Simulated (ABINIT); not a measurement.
## Te2W (P6_3/mmc): G0W0 in ABINIT against the bands in the screening

How does the gap of Te2W (P6_3/mmc) converge in the bands in the screening?

Main program and level: ABINIT 10.8.3; PBEsol and many-body steps on it, plane waves.

**1. The structure**

It takes space group P6_3/mmc (No. 194, hexagonal). The conventional cell has a = 3.562 Å, b = 3.562 Å, c = 14.847 Å, α = 90.00°, β = 90.00°, γ = 120.00°. Nearest to Te lie 3 W at 2.73 Å. W has 6 Te at 2.73 Å nearest. Farther neighbours and most contacts between anions are not listed.

The cell and positions are those that the Materials Project relaxed with its own functionals (PBE, PBE+U or r2SCAN), kept fixed. Spin-orbit coupling is left out unless a step names it.

**2. Screening, 3×3×1 mesh, 54 bands, screening to 106.1 eV**

This step: ABINIT 10.8.3; RPA screening on PBEsol, plane waves, norm-conserving pseudopotentials.

The RPA dielectric matrix is built and inverted for each q.

Contents of run.abi:

```
acell 3*1.0 Angstrom
rprim 
  3.561546647824 -0.000000000006 0.000000000000
  -1.780773323907 3.084389873782 0.000000000000
  0.000000000000 0.000000000000 14.847225700000
ntypat 2
znucl 52 74
natom 6
typat 1 1 1 1 2 2
xred 
  0.333333333333 0.666666666667 0.870815100000
  0.666666666667 0.333333333333 0.129184900000
  0.666666666667 0.333333333333 0.370815100000
  0.333333333333 0.666666666667 0.629184900000
  0.333333333333 0.666666666667 0.250000000000
  0.666666666667 0.333333333333 0.750000000000
pp_dirpath "pseudos"
pseudos "Te.upf, W.upf"
ecut 34
ngkpt 3 3 1
nshiftk 1
shiftk 0 0 0
kptopt 1
chksymbreak 0
istwfk *1
occopt 1
irdwfk 1
optdriver 3
nband 54
ecuteps 3.9
inclvkb 2
awtr 1
symchi 1
indata_prefix "in"
outdata_prefix "out"
tmpdata_prefix "tmp"
```

On the command line:

```
> OMP_NUM_THREADS=1 mpirun -n 4 abinit run.abi > log
```

The log of the run:

```text
.Version 10.8.3 of ABINIT. v10.8.2 released Aug 2026.

 Symmetries : space group P6_3/m m c (#194); Bravais hP (primitive hexag.)
[... echo of the input left out ...]
== DATASET  1 ==================================================================
-   mpi_nproc: 4, omp_nthreads: 1 (-1 if OMP is not activated)

--- !DatasetInfo
iteration_state: {dtset: 1, }
dimensions: {natom: 6, nkpt: 3, mband: 54, nsppol: 1, nspinor: 1, nspden: 1, mpw: 10443, }
cutoff_energies: {ecut:  34.0, pawecutdg:  -1.0, }
electrons: {nelect:   9.20000000E+01, charge:   0.00000000E+00, occopt:   1.00000000E+00, tsmear:   1.00000000E-02, }

 SCREENING: Calculation of the susceptibility and dielectric matrices

 Based on a program developped by R.W. Godby, V. Olevano, G. Onida, and L. Reining.
 Incorporated in ABINIT by V. Olevano, G.-M. Rignanese, and M. Torrent.
.Using double precision arithmetic ; gwpc =  8

[... cell and pseudopotentials left out ...]
--------------------------------------------------------------------------------

 ==== K-mesh for the wavefunctions ====
 Number of points in the irreducible wedge :     3
[... list of points left out ...]
 Together with 24 symmetry operations and time-reversal symmetry
 yields     9 points in the full Brillouin Zone.

 ==== Q-mesh for the screening function ====
 Number of points in the irreducible wedge :     3
[... list of points left out ...]
 Together with 24 symmetry operations and time-reversal symmetry
 yields     9 points in the full Brillouin Zone.

 setmesh: FFT mesh size selected  =    24x   24x  100
          total number of points  =        57600

 vcoul_init : cutoff-mode = AUXILIARY_FUNCTION
 q-points for optical limit:   1
     1)      0.000010    0.000020    0.000030

- screening: taking advantage of time-reversal symmetry
- Maximum band index for partially occupied states nbvw = 46
- Remaining bands to be divided among processors   nbcw = 8
- Number of bands treated by each node ~2

 Number of electrons calculated from density =   92.0000; Expected =   92.0000
 average of density, n =  0.083587
 r_s =    1.4188
 omega_plasma =   27.8885 [eV]

 calculating chi0 at frequencies [eV] :
  1    0.000000E+00    0.000000E+00
  2    0.000000E+00    2.788846E+01

--------------------------------------------------------------------------------
  q-point number  1        q = ( 0.000000, 0.000000, 0.000000) [r.l.u.]
--------------------------------------------------------------------------------
[... chi0 elements left out ...]
 For q-point:  0.000010 0.000020 0.000030
  dielectric constant =  24.6765
  dielectric constant without local fields =  29.5641

  Average fulfillment of the sum rule on Im[epsilon] for q-point    1 :     18.47  [%]
[... wings left out ...]
  q-point number  2        q = ( 0.333333, 0.000000, 0.000000) [r.l.u.]
--------------------------------------------------------------------------------
[... chi0 elements left out ...]
  Average fulfillment of the sum rule on Im[epsilon] for q-point    2 :     13.48  [%]

 [... 1 further q-points ...]
```

Elapsed: 6.6 s, on 4 MPI ranks of AMD EPYC 9R45, shared host; peak memory 1 GiB; 26 s of CPU time.

This step gave:

| Item | Value |
| --- | --- |
| ε∞ with local fields, on this mesh, along the program's q direction | 24.68 |
| the same without local fields | 29.56 |
| plasma frequency | 27.89 eV |
| plane waves in the screening matrix | 367 |

Local fields lower ε∞ by 17 %. On a Γ-centred mesh this coarse the value itself is usually too large, while a short band sum pulls it down.

**3. 54 bands**

This step: G0W0 on PBEsol, plane waves, norm-conserving pseudopotentials.

run.abi: that of step 2 with these lines changed.

```diff
@@ -27,8 +27,17 @@
 irdwfk 1
-optdriver 3
-nband 54
+optdriver 4
+nband 139
+gwcalctyp 0
+ecutsigx 34
+symsigma 1
+nkptgw 2
+kptgw 
+  0.3333333333 0.3333333333 0.0000000000
+  0.0000000000 0.0000000000 0.0000000000
+bdgw 
+  45 48
+  45 48
 ecuteps 3.9
-inclvkb 2
-awtr 1
-symchi 1
+irdscr 1
+ppmodel 1
 indata_prefix "in"
```

The log of the run:

```text
.Version 10.8.3 of ABINIT. v10.8.2 released Aug 2026.

 Symmetries : space group P6_3/m m c (#194); Bravais hP (primitive hexag.)
[... echo of the input left out ...]
== DATASET  1 ==================================================================
-   mpi_nproc: 4, omp_nthreads: 1 (-1 if OMP is not activated)

--- !DatasetInfo
iteration_state: {dtset: 1, }
dimensions: {natom: 6, nkpt: 3, mband: 139, nsppol: 1, nspinor: 1, nspden: 1, mpw: 10443, }
cutoff_energies: {ecut:  34.0, pawecutdg:  -1.0, }
electrons: {nelect:   9.20000000E+01, charge:   0.00000000E+00, occopt:   1.00000000E+00, tsmear:   1.00000000E-02, }

 SIGMA: Calculation of the GW corrections

 Based on a program developped by R.W. Godby, V. Olevano, G. Onida, and L. Reining.
 Incorporated in ABINIT by V. Olevano, G.-M. Rignanese, and M. Torrent.
.Using double precision arithmetic ; gwpc =  8

[... cell and pseudopotentials left out ...]
--------------------------------------------------------------------------------

 ==== K-mesh for the wavefunctions ====
 Number of points in the irreducible wedge :     3
[... list of points left out ...]
 Together with 24 symmetry operations and time-reversal symmetry
 yields     9 points in the full Brillouin Zone.

 ==== Q-mesh for screening function ====
 Number of points in the irreducible wedge :     3
[... list of points left out ...]
 Together with 24 symmetry operations and time-reversal symmetry
 yields     9 points in the full Brillouin Zone.

 vcoul_init : cutoff-mode = AUXILIARY_FUNCTION
 q-points for optical limit:   1
     1)      0.000010    0.000020    0.000030
 setmesh: FFT mesh size selected  =    32x   32x  150
          total number of points  =       153600

 Number of electrons calculated from density =   92.0000; Expected =   92.0000
 average of density, n =  0.083587
 r_s =    1.4188
 omega_plasma =   27.8885 [eV]

 === KS Band Gaps ===
  >>>> For spin  1
   Minimum direct gap =   0.9399 [eV], located at k-point      :   0.3333  0.3333  0.0000
   Fundamental gap    =   0.9399 [eV], Top of valence bands at :   0.3333  0.3333  0.0000
                                       Bottom of conduction at :   0.3333  0.3333  0.0000
 SIGMA fundamental parameters:
 PLASMON POLE MODEL  1
 number of plane-waves for SigmaX                10399
 number of plane-waves for SigmaC and W            367
 number of plane-waves for wavefunctions         10399
 number of bands                                   139
 number of independent spin polarizations            1
 number of spinorial components                      1
 number of k-points in IBZ                           3
 number of q-points in IBZ                           3
 number of symmetry operations                      24
 number of k-points in BZ                            9
 number of q-points in BZ                            9
 number of frequencies for dSigma/dE                 9
 frequency step for dSigma/dE [eV]                0.25
 number of omega for Sigma on real axis              0
 max omega for Sigma on real axis  [eV]           0.00
 zcut for avoiding poles [eV]                     0.10

 EPSILON^-1 parameters (SCR file):
 dimension of the eps^-1 matrix on file            367
 dimension of the eps^-1 matrix used               367
 number of plane-waves for wavefunctions         10399
 number of bands                                    54
 number of q-points in IBZ                           3
 number of frequencies                               2
 number of real frequencies                          1
 number of imag frequencies                          1

 matrix elements of self-energy operator (all in [eV])

 Perturbative Calculation

--- !SelfEnergy_ee
iteration_state: {dtset: 1, }
kpoint     : [   0.333,    0.333,    0.000, ]
spin       : 1
KS_gap     :    0.940
QP_gap     :    1.611
Delta_QP_KS:    0.671
data: !SigmaeeData |
     Band     E0 <VxcDFT>   SigX SigC(E0)      Z dSigC/dE  Sig(E)    E-E0       E
       45   7.170 -14.377 -15.387   1.818   0.724  -0.381 -13.792   0.585   7.755
       46   7.325 -14.879 -15.850   1.788   0.723  -0.383 -14.288   0.591   7.916
       47   8.264 -15.555 -10.612  -3.165   0.710  -0.408 -14.292   1.263   9.527
       48   8.264 -15.555 -10.612  -3.165   0.710  -0.408 -14.292   1.263   9.527

--- !SelfEnergy_ee
iteration_state: {dtset: 1, }
kpoint     : [   0.000,    0.000,    0.000, ]
spin       : 1
KS_gap     :    3.025
QP_gap     :    3.042
Delta_QP_KS:    0.017
data: !SigmaeeData |
     Band     E0 <VxcDFT>   SigX SigC(E0)      Z dSigC/dE  Sig(E)    E-E0       E
       45   6.480 -13.801 -14.633   1.684   0.721  -0.387 -13.186   0.615   7.094
       46   7.256 -15.013 -15.555   1.407   0.728  -0.375 -14.384   0.629   7.885
       47  10.281 -13.981 -10.385  -2.744   0.758  -0.320 -13.335   0.646  10.926
       48  10.281 -13.981 -10.385  -2.744   0.758  -0.320 -13.335   0.646  10.926

== END DATASET(S) ==============================================================
================================================================================

 -outvars: echo values of variables after computation  --------
           etotal      0.0000000000E+00
            nband         139
             nkpt           3
          spgroup         194
 [... the other variables as echoed above ...]

 Calculation completed.
```

Run time: 9.4 s. Hardware: 4 MPI ranks; peak memory 1.1 GiB.

Numbers from this step:

| Property | Result |
| --- | --- |
| G0W0 gap on the points computed | 1.611 eV |
| starting gap on the mesh | 0.9399 eV |
| k of the valence top | 0.3333, 0.3333, 0 |
| k of the conduction bottom | 0.3333, 0.3333, 0 |
| Z at the valence top | 0.723 |
| Z at the conduction bottom | 0.71 |
| least direct G0W0 gap on the computed points | 1.611 eV |

**4. Screening, 3×3×1 mesh, 67 bands, screening to 106.1 eV**

This step: RPA screening on PBEsol, plane waves, norm-conserving pseudopotentials.

run.abi: that of step 3 with these lines changed.

```diff
@@ -27,17 +27,8 @@
 irdwfk 1
-optdriver 4
-nband 139
-gwcalctyp 0
-ecutsigx 34
-symsigma 1
-nkptgw 2
-kptgw 
-  0.3333333333 0.3333333333 0.0000000000
-  0.0000000000 0.0000000000 0.0000000000
-bdgw 
-  45 48
-  45 48
+optdriver 3
+nband 67
 ecuteps 3.9
-irdscr 1
-ppmodel 1
+inclvkb 2
+awtr 1
+symchi 1
 indata_prefix "in"
```

The log of the run:

```text
.Version 10.8.3 of ABINIT. v10.8.2 released Aug 2026.

 Symmetries : space group P6_3/m m c (#194); Bravais hP (primitive hexag.)
[... echo of the input left out ...]
== DATASET  1 ==================================================================
-   mpi_nproc: 4, omp_nthreads: 1 (-1 if OMP is not activated)

--- !DatasetInfo
iteration_state: {dtset: 1, }
dimensions: {natom: 6, nkpt: 3, mband: 67, nsppol: 1, nspinor: 1, nspden: 1, mpw: 10443, }
cutoff_energies: {ecut:  34.0, pawecutdg:  -1.0, }
electrons: {nelect:   9.20000000E+01, charge:   0.00000000E+00, occopt:   1.00000000E+00, tsmear:   1.00000000E-02, }

 SCREENING: Calculation of the susceptibility and dielectric matrices

 Based on a program developped by R.W. Godby, V. Olevano, G. Onida, and L. Reining.
 Incorporated in ABINIT by V. Olevano, G.-M. Rignanese, and M. Torrent.
.Using double precision arithmetic ; gwpc =  8

[... cell and pseudopotentials left out ...]
--------------------------------------------------------------------------------

 ==== K-mesh for the wavefunctions ====
 Number of points in the irreducible wedge :     3
[... list of points left out ...]
 Together with 24 symmetry operations and time-reversal symmetry
 yields     9 points in the full Brillouin Zone.

 ==== Q-mesh for the screening function ====
 Number of points in the irreducible wedge :     3
[... list of points left out ...]
 Together with 24 symmetry operations and time-reversal symmetry
 yields     9 points in the full Brillouin Zone.

 setmesh: FFT mesh size selected  =    24x   24x  100
          total number of points  =        57600

 vcoul_init : cutoff-mode = AUXILIARY_FUNCTION
 q-points for optical limit:   1
     1)      0.000010    0.000020    0.000030

- screening: taking advantage of time-reversal symmetry
- Maximum band index for partially occupied states nbvw = 46
- Remaining bands to be divided among processors   nbcw = 21
- Number of bands treated by each node ~5

 Number of electrons calculated from density =   92.0000; Expected =   92.0000
 average of density, n =  0.083587
 r_s =    1.4188
 omega_plasma =   27.8885 [eV]

 calculating chi0 at frequencies [eV] :
  1    0.000000E+00    0.000000E+00
  2    0.000000E+00    2.788846E+01

--------------------------------------------------------------------------------
  q-point number  1        q = ( 0.000000, 0.000000, 0.000000) [r.l.u.]
--------------------------------------------------------------------------------
[... chi0 elements left out ...]
 For q-point:  0.000010 0.000020 0.000030
  dielectric constant =  27.0749
  dielectric constant without local fields =  31.7429

  Average fulfillment of the sum rule on Im[epsilon] for q-point    1 :     35.74  [%]
[... wings left out ...]
  q-point number  2        q = ( 0.333333, 0.000000, 0.000000) [r.l.u.]
--------------------------------------------------------------------------------
[... chi0 elements left out ...]
  Average fulfillment of the sum rule on Im[epsilon] for q-point    2 :     25.54  [%]

 [... 1 further q-points ...]
```

Elapsed: 11 s, on 4 MPI ranks; peak memory 1.3 GiB; 43 s of CPU time.

Numbers from this step:

```
ε∞ with local fields, on this mesh, along the program's q direction : 27.07
the same without local fields                                       : 31.74
plasma frequency                                                    : 27.89 eV
plane waves in the screening matrix                                 : 367
```

**5. 67 bands**

The self-energy is evaluated for the states that the input lists, and the levels follow from it, in one-shot runs by the linearised quasiparticle equation.

This step: G0W0 on PBEsol, plane waves, norm-conserving pseudopotentials.

run.abi: that of step 4 with these lines changed.

```diff
@@ -27,8 +27,17 @@
 irdwfk 1
-optdriver 3
-nband 67
+optdriver 4
+nband 139
+gwcalctyp 0
+ecutsigx 34
+symsigma 1
+nkptgw 2
+kptgw 
+  0.3333333333 0.3333333333 0.0000000000
+  0.0000000000 0.0000000000 0.0000000000
+bdgw 
+  45 48
+  45 48
 ecuteps 3.9
-inclvkb 2
-awtr 1
-symchi 1
+irdscr 1
+ppmodel 1
 indata_prefix "in"
```

The log of the run:

```text
.Version 10.8.3 of ABINIT. v10.8.2 released Aug 2026.

 Symmetries : space group P6_3/m m c (#194); Bravais hP (primitive hexag.)
[... echo of the input left out ...]
== DATASET  1 ==================================================================
-   mpi_nproc: 4, omp_nthreads: 1 (-1 if OMP is not activated)

--- !DatasetInfo
iteration_state: {dtset: 1, }
dimensions: {natom: 6, nkpt: 3, mband: 139, nsppol: 1, nspinor: 1, nspden: 1, mpw: 10443, }
cutoff_energies: {ecut:  34.0, pawecutdg:  -1.0, }
electrons: {nelect:   9.20000000E+01, charge:   0.00000000E+00, occopt:   1.00000000E+00, tsmear:   1.00000000E-02, }

 SIGMA: Calculation of the GW corrections

 Based on a program developped by R.W. Godby, V. Olevano, G. Onida, and L. Reining.
 Incorporated in ABINIT by V. Olevano, G.-M. Rignanese, and M. Torrent.
.Using double precision arithmetic ; gwpc =  8

[... cell and pseudopotentials left out ...]
--------------------------------------------------------------------------------

 ==== K-mesh for the wavefunctions ====
 Number of points in the irreducible wedge :     3
[... list of points left out ...]
 Together with 24 symmetry operations and time-reversal symmetry
 yields     9 points in the full Brillouin Zone.

 ==== Q-mesh for screening function ====
 Number of points in the irreducible wedge :     3
[... list of points left out ...]
 Together with 24 symmetry operations and time-reversal symmetry
 yields     9 points in the full Brillouin Zone.

 vcoul_init : cutoff-mode = AUXILIARY_FUNCTION
 q-points for optical limit:   1
     1)      0.000010    0.000020    0.000030
 setmesh: FFT mesh size selected  =    32x   32x  150
          total number of points  =       153600

 Number of electrons calculated from density =   92.0000; Expected =   92.0000
[...]
number of omega for Sigma on real axis              0
 max omega for Sigma on real axis  [eV]           0.00
 zcut for avoiding poles [eV]                     0.10

 EPSILON^-1 parameters (SCR file):
 dimension of the eps^-1 matrix on file            367
 dimension of the eps^-1 matrix used               367
 number of plane-waves for wavefunctions         10399
 number of bands                                    67
 number of q-points in IBZ                           3
 number of frequencies                               2
 number of real frequencies                          1
 number of imag frequencies                          1

 matrix elements of self-energy operator (all in [eV])

 Perturbative Calculation

--- !SelfEnergy_ee
iteration_state: {dtset: 1, }
kpoint     : [   0.333,    0.333,    0.000, ]
spin       : 1
KS_gap     :    0.940
QP_gap     :    1.544
Delta_QP_KS:    0.604
data: !SigmaeeData |
     Band     E0 <VxcDFT>   SigX SigC(E0)      Z dSigC/dE  Sig(E)    E-E0       E
       45   7.170 -14.377 -15.387   1.689   0.754  -0.325 -13.865   0.512   7.682
       46   7.325 -14.879 -15.850   1.677   0.753  -0.328 -14.347   0.532   7.857
       47   8.264 -15.555 -10.612  -3.415   0.744  -0.345 -14.418   1.137   9.401
[...]
--- !SelfEnergy_ee
iteration_state: {dtset: 1, }
kpoint     : [   0.000,    0.000,    0.000, ]
spin       : 1
KS_gap     :    3.025
QP_gap     :    2.940
Delta_QP_KS:   -0.084
data: !SigmaeeData |
     Band     E0 <VxcDFT>   SigX SigC(E0)      Z dSigC/dE  Sig(E)    E-E0       E
[...]
47  10.281 -13.981 -10.385  -2.959   0.781  -0.280 -13.483   0.498  10.779
       48  10.281 -13.981 -10.385  -2.959   0.781  -0.280 -13.483   0.498  10.779

== END DATASET(S) ==============================================================
================================================================================

 -outvars: echo values of variables after computation  --------
           etotal      0.0000000000E+00
            nband         139
             nkpt           3
          spgroup         194
 [... the other variables as echoed above ...]

 Calculation completed.
```

The job ended after 9.6 s (4 MPI ranks; peak memory 1.1 GiB).

This step gave:

```yaml
g0w0_gap_on_the_points_computed: 1.544 eV
starting_gap_on_the_mesh: 0.9399 eV
k_of_the_valence_top: 0.3333, 0.3333, 0
k_of_the_conduction_bottom: 0.3333, 0.3333, 0
z_at_the_valence_top: 0.753
z_at_the_conduction_bottom: 0.744
least_direct_g0w0_gap_on_the_computed_points: 1.544 eV
```

The gap on the mesh goes from 0.94 eV to 1.54 eV, a correction of +0.60 eV.

[end of part 1 of 2]

[Paths, hosts, dates, memory and timing lines, banners, echoed tables and standing remarks are left out of the program output.]

[Logs are printed without paths, hosts, clocks, repeated set-up lines and the standing remarks that a program may print on its own settings, such as how far it seeks lower states.]

[Runs of the session that timed out or met a known fault of the program may be left out.]

[Hosts, paths, dates, database ids (printed as entryN), source tags and the programs' standing remarks are cut or masked in the printed files.]

[G0W0 gaps are taken among the corrected bands and points alone; a level outside them can change the order at an edge.]

[Where the unnamed code stands beside ABINIT at settings called matched, ABINIT's density can come from a denser mesh and the files from another edition; pairs whose starting gaps differed by over 0.03 eV were left out, so agreement reads better than it is.]
